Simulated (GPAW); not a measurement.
# How little is enough? Convergence of the optics of MoSe2

Aim: the k-mesh of the sum at mesh points that the static response and the spectrum of MoSe2 need.

Method: DFT, PBE, plane-wave PAW (GPAW data sets), scalar-relativistic, RPA, optical limit, in GPAW 26.7.0.

The database entry behind the starting cell has ideal inner coordinates that were not refined, so it need not match the best structure at ambient conditions.

## 1. The structure

Symmetry: P6_3/mmc, No. 194, hexagonal system. The conventional cell has a = 3.288 Å, b = 3.288 Å, c = 12.900 Å, α = 90.00°, β = 90.00°, γ = 120.00°. Nearest to Mo lie 6 Se at 2.49 Å. Nearest to Se lie 3 Mo at 2.49 Å. Farther neighbours and most contacts between anions are not listed.

As a file:

```cif
data_structure
_symmetry_space_group_name_H-M 'P6_3/mmc'
_symmetry_Int_Tables_number 194
_cell_length_a 3.2880
_cell_length_b 3.2880
_cell_length_c 12.9000
_cell_angle_alpha 90.000
_cell_angle_beta 90.000
_cell_angle_gamma 120.000
_cell_volume 120.78
loop_
_atom_site_label
_atom_site_type_symbol
_atom_site_symmetry_multiplicity
_atom_site_Wyckoff_symbol
_atom_site_fract_x
_atom_site_fract_y
_atom_site_fract_z
_atom_site_occupancy
Mo1 Mo 2 c 0.66667 0.33333 0.75000 1
Se1 Se 4 f 0.66667 0.33333 0.37500 1
```

## 2. Ground state

The self-consistent density comes first; it also tells whether there is a gap, which decides the occupations and the need for a Drude term.

Contents of gs.py:

```python
from ase import Atoms
from ase.dft.bandgap import bandgap
from gpaw import GPAW, PW, FermiDirac

atoms = Atoms(['Mo', 'Mo', 'Se', 'Se', 'Se', 'Se'],
              cell=[[3.287999999975, 0.000000000000, 0.000000000000],
                    [-1.643999999988, 2.847491527622, 0.000000000000],
                    [0.000000000000, 0.000000000000, 12.900000000000]],
              scaled_positions=[[0.666666666667, 0.333333333333, 0.750000000000],
                                [0.333333333333, 0.666666666667, 0.250000000000],
                                [0.666666666667, 0.333333333333, 0.375000000000],
                                [0.333333333333, 0.666666666667, 0.875000000000],
                                [0.666666666667, 0.333333333333, 0.125000000000],
                                [0.333333333333, 0.666666666667, 0.625000000000]],
              pbc=[True, True, True])
atoms.calc = GPAW(mode=PW(550), xc='PBE', kpts={'size': (9, 9, 2), 'gamma': True},
                  occupations=FermiDirac(0.05), maxiter=150, txt='gs.txt')
print('energy (eV)', atoms.get_potential_energy())
print('Fermi level (eV)', atoms.calc.get_fermi_level())
print('valence electrons', atoms.calc.get_number_of_electrons())
print('gap (eV)', bandgap(atoms.calc, output=None)[0])
print('direct gap (eV)', bandgap(atoms.calc, direct=True, output=None)[0])
atoms.calc.write('gs.gpw')
```

Command:

```console
> OMP_NUM_THREADS=1 python gs.py
```

Numbers of over 12 decimals in the logs are rounded to 6 here.

The program printed:

```text
__  _  _
 | _ |_)|_||  |
 |__||  | ||/\| - 26.7.0

Versions:
  Python: 3.12.14
  ASE:    3.29.0
  Numpy:  2.5.5
  Scipy:  1.18.1
  Libxc:  7.0.0

Input parameters:
  mode=PW(ecut=550.0),
  kpts=MonkhorstPack(size=(9, 9, 2), gamma=True),
  maxiter=150,
  occupations=Occupations(name='fermi-dirac', width=0.05, fixmagmom=False),
  xc=XC(name='PBE')

Diagonalizing LCAO Hamiltonian
Converting LCAO to pw mode

        Se

[...]
|         33 |        11.307 |     0.000 |
|        ... |               |           |
|         35 |        14.034 |     0.000 |

Gap: 0.869 eV
Transition (v -> c):
  (s=0, k=0, n=25, [0.00, 0.00, 0.00]) -> (s=0, k=12, n=26, [0.33, 0.33, 0.00])
Direct/indirect transitions are different
Direct gap: 1.361 eV
Transition at: (s=0, k=12, n=25, [0.33, 0.33, 0.00])

--- standard output ---
energy (eV) -40.364711
Fermi level (eV) 8.821674
valence electrons 52.0
gap (eV) 0.868919
direct gap (eV) 1.361003
[key lines of the parts left out:]
Converged in 10 steps
Free energy:     -40.364715
dipole moment: (0.000025, 0.000043, 0.000193)  # |e|*Ang
```

It took 61 s on 1 thread of Arm Neoverse V1, shared host; peak memory 0.23 GiB.

There is a gap, 0.87 eV on this mesh (points off the mesh can give less), so no carriers' term is needed.

## 3. Bands for the response

At the fixed density, many empty bands are solved on the mesh of the response, since the spectrum sums over them.

Contents of nscf.py:

```python
from ase.dft.bandgap import bandgap
from gpaw import GPAW, FermiDirac

calc = GPAW('gs.gpw').fixed_density(kpts={'size': (12, 12, 3), 'gamma': True}, nbands=96, convergence={'bands': 90},
                                    occupations=FermiDirac(0.001), txt='nscf.txt')
print('gap (eV)', bandgap(calc, output=None)[0])
print('direct gap (eV)', bandgap(calc, direct=True, output=None)[0])
print('top band over the Fermi level (eV)', min(calc.get_eigenvalues(kpt=k)[89] for k in range(len(calc.get_ibz_k_points()))) - calc.get_fermi_level())
calc.write('full.gpw', mode='all')
```

Command:

```console
> OMP_NUM_THREADS=1 python nscf.py
```

The program printed:

```text
Diagonalizing LCAO Hamiltonian
Converting LCAO to pw mode
convergence criteria:
- Maximum integral of absolute [eigenst]ate change: 4e-08 eV^2 / valence electron
maximum number of iterations: 150

SCF iterations
|iter     |      energy | eigst |  dens |
|iter:   1||             | +3.58 |       |
|iter:   2||             | +2.35 |       |
|iter:   3||             | +1.41 |       |
[...]
|iter:  17||             | -7.11 |       |
|iter:  18||             | -7.37 |       |
|iter:  19||             | -7.58c|       |
SCF steps: 19
  __  _  _
 | _ |_)|_||  |
 |__||  | ||/\| - 26.7.0

Versions:
  Python: 3.12.14
  ASE:    3.29.0
  Numpy:  2.5.5
  Scipy:  1.18.1
  Libxc:  7.0.0

Input parameters:
  mode=PW(ecut=550.0),
  convergence={'bands': 90},
  gpts=array([18, 18, 70]),
  kpts=MonkhorstPack(size=(12, 12, 3), gamma=True),
  maxiter=150,
  nbands=96,
  occupations=Occupations(name='fermi-dirac', width=0.001, fixmagmom=False),
  parallel={},
  xc=XC(name='PBE')

--- standard output ---
gap (eV) 0.868919
direct gap (eV) 1.361003
top band over the Fermi level (eV) 28.680308
```

Wall time 10 min (1 thread); peak memory 0.51 GiB.

## 4. Dielectric function, RPA

Transitions between filled and empty bands, summed over the zone, give the optical response, so mesh, band count and broadening shape it.

The induced potential is part of this response.

Contents of df.py:

```python
from gpaw.response.df import DielectricFunction

df = DielectricFunction('full.gpw', frequencies={'type': 'nonlinear', 'domega0': 0.03, 'omega2': 8},
                        ecut=70,
                        eta=0.12,
                        nbands=90,
                        txt='df.txt')
for direction in ['x', 'z']:
    df.get_dielectric_function(xc='RPA', direction=direction, filename=f'df_{direction}.csv')
```

Command:

```console
> OMP_NUM_THREADS=1 python df.py
```

The program printed:

```text
Using integrator: PointIntegrator
NonLinearFrequencyDescriptor(from 0.000 to 92.916 eV, 534 points)
Nonperiodic BCs:  [False False False]
Using integrator: PointIntegrator
NonLinearFrequencyDescriptor(from 0.000 to 92.916 eV, 534 points)
Nonperiodic BCs:  [False False False]

Calculating chi0 body with:
    Ground state adapter containing:
    Number of spins: 1
    Number of kpoints: 432
    Number of irreducible kpoints: 50
    Number of completely occupied states: 26
    Number of partially occupied states: 26

    Linear response parametrization:
    q_c: [0.0, 0.0, 0.0]
[...]
Calculating chi0 optical extensions with:
    Ground state adapter containing:
    Number of spins: 1
    Number of kpoints: 432
    Number of irreducible kpoints: 50
    Number of completely occupied states: 26
    Number of partially occupied states: 26

    Linear response parametrization:
    Number of frequency points: 534
    Planewave cutoff: 70.0
    Number of bands: 90
    Number of planewaves: 149
    Broadening (eta): 0.12
Integrating chi0 head and wings.

Symmetries of q_c:
    Direct symmetries (Uq -> q): 12
    Indirect symmetries (TUq -> q): 0
In total 12 allowed symmetries.

50 groups of equivalent kpoints. 88.425926% reduction.

Integral kind: spectral function wings
```

Wall time 98 s (1 thread); peak memory 0.82 GiB.

The Im ε has structure finer than the step of the table below, so its rows give means over 0.5 eV, whole bins alone (the curve runs from 0 to 14.0 eV). Peaks (eV: height): E ∥ x 2.82: 22.8; E ∥ z 2.47: 7.00, 7.38: 5.66, 9.48: 7.55.

Values under the direct gap are tails of Lorentzian lines. The Im ε by photon energy; means over each step:

```tsv
photon energy (eV)	E ∥ x	E ∥ z
0.5	0.213	0.0444
1.0	0.731	0.112
1.5	3.33	0.288
2.0	8.01	1.82
2.5	17.9	5.65
3.0	20.8	4.36
3.5	16.0	3.51
4.0	14.2	3.26
4.5	12.2	2.54
5.0	9.69	2.72
5.5	7.84	2.67
6.0	7.11	3.08
6.5	5.61	3.16
7.0	3.94	4.11
7.5	3.19	5.27
8.0	2.26	3.91
8.5	2.54	4.54
9.0	3.07	6.59
9.5	4.00	7.09
10.0	4.28	5.91
10.5	3.97	5.61
11.0	3.86	5.28
11.5	2.85	4.55
12.0	2.46	3.52
12.5	2.07	2.81
13.0	2.18	2.12
13.5	1.59	1.71
```

## 5. K-mesh of the sum at mesh points

A plain sum over mesh points converges slowly, because sharp features of the joint density of states are sampled at few places.

df.py: that of step 4 with these lines changed.

```diff
@@ -7,3 +7,3 @@
                         txt='df.txt')
-for direction in ['x', 'z']:
+for direction in ['x']:
     df.get_dielectric_function(xc='RPA', direction=direction, filename=f'df_{direction}.csv')
```

Each run of this series follows a band step on its own mesh, and only the first axis is run.

```tsv
k-mesh of the sum at mesh points	electronic dielectric constant ε∞ along x	against the last (%)	curve against the last (%)	time	memory (GiB)
6×6×1	15.3	+3.29	18.1	1.7 min	0.8
6×6×2	15.29	+3.22	16.0	3.4 min	0.81
9×9×2	14.91	+0.67	8.2	5.5 min	0.81
12×12×3	14.82	+0.07	4.9	12 min	0.82
15×15×3	14.81	+0.00	0.0	17 min	0.83
```

The curve's departure is the area between Im ε of a run and of the last, over the area under the last, as far as both reach. Times are for 1 thread of Arm Neoverse V1, shared host, the bands' step included.

The Im ε has structure finer than the step of the table below, so its rows give means over 0.5 eV, whole bins alone (the curve runs from 0 to 14.0 eV). Peaks (eV: height): 6×6×1 1.52: 8.09, 2.94: 25.8, 3.98: 16.4, 4.93: 14.6; 9×9×2 2.70: 22.6, 3.98: 17.3, 9.89: 5.35; 15×15×3 2.78: 21.9.

The runs together. Im ε against photon energy; means over each step:

```tsv
photon energy (eV)	6×6×1	9×9×2	15×15×3
0.5	0.288	0.226	0.211
1.0	1.46	0.866	0.691
1.5	6.43	3.65	3.67
2.0	6.18	7.88	7.53
2.5	15.1	18.1	18.1
3.0	24.3	20.9	20.9
3.5	14.0	14.7	16.0
4.0	13.7	15.6	14.2
4.5	10.9	11.8	12.1
5.0	12.0	9.53	9.50
5.5	8.72	7.70	8.01
6.0	6.45	7.45	7.06
6.5	5.46	5.71	5.58
7.0	3.30	3.84	4.03
7.5	2.68	2.99	3.11
8.0	2.79	2.43	2.31
8.5	3.67	2.54	2.52
9.0	2.97	3.09	3.13
9.5	3.15	3.67	3.79
10.0	4.28	4.80	4.46
10.5	4.60	3.76	4.03
11.0	2.93	3.38	3.53
11.5	2.69	3.42	3.14
12.0	2.77	2.60	2.48
12.5	1.99	1.99	2.09
13.0	2.53	1.84	1.91
13.5	1.75	1.61	1.75
```

From 9×9×2 on, the result stays within 1 % of the last run, at 32 % of its time. The whole curve is within 5 % from 12×12×3 on.

## 6. What came out

* k-mesh of the sum at mesh points: 9×9×2 (14.91, 5.5 min)

Settings that hold the static response within 1 %: k-mesh of the sum at mesh points: 9×9×2. The cheapest run is off by 3.3 %. For the whole curve within 5 %: k-mesh of the sum at mesh points: 12×12×3. The other settings weren't varied here. Convergence concerns the numerics only. Excitons and phonon-assisted transitions are missing; PBE gaps are as a rule too small, which pulls the onset down and ε∞ up. The sum runs over mesh points, so small or evenly spaced maxima can still be ripples of the mesh. In this version of GPAW the matrix elements of the optical limit are incomplete, which can lower ε − 1 by up to a tenth where first-row anions or d states rule, and shift it by more in d metals.

[Machine, clock and banner lines and Python warnings are left out of the logs.]

[Logs are printed without paths, hosts, clocks, repeated set-up lines and the standing remarks that a program may print on its own settings, such as how far it seeks lower states.]

[Hosts, paths, dates, database ids (printed as entryN), source tags and the programs' standing remarks are cut or masked in the printed files.]
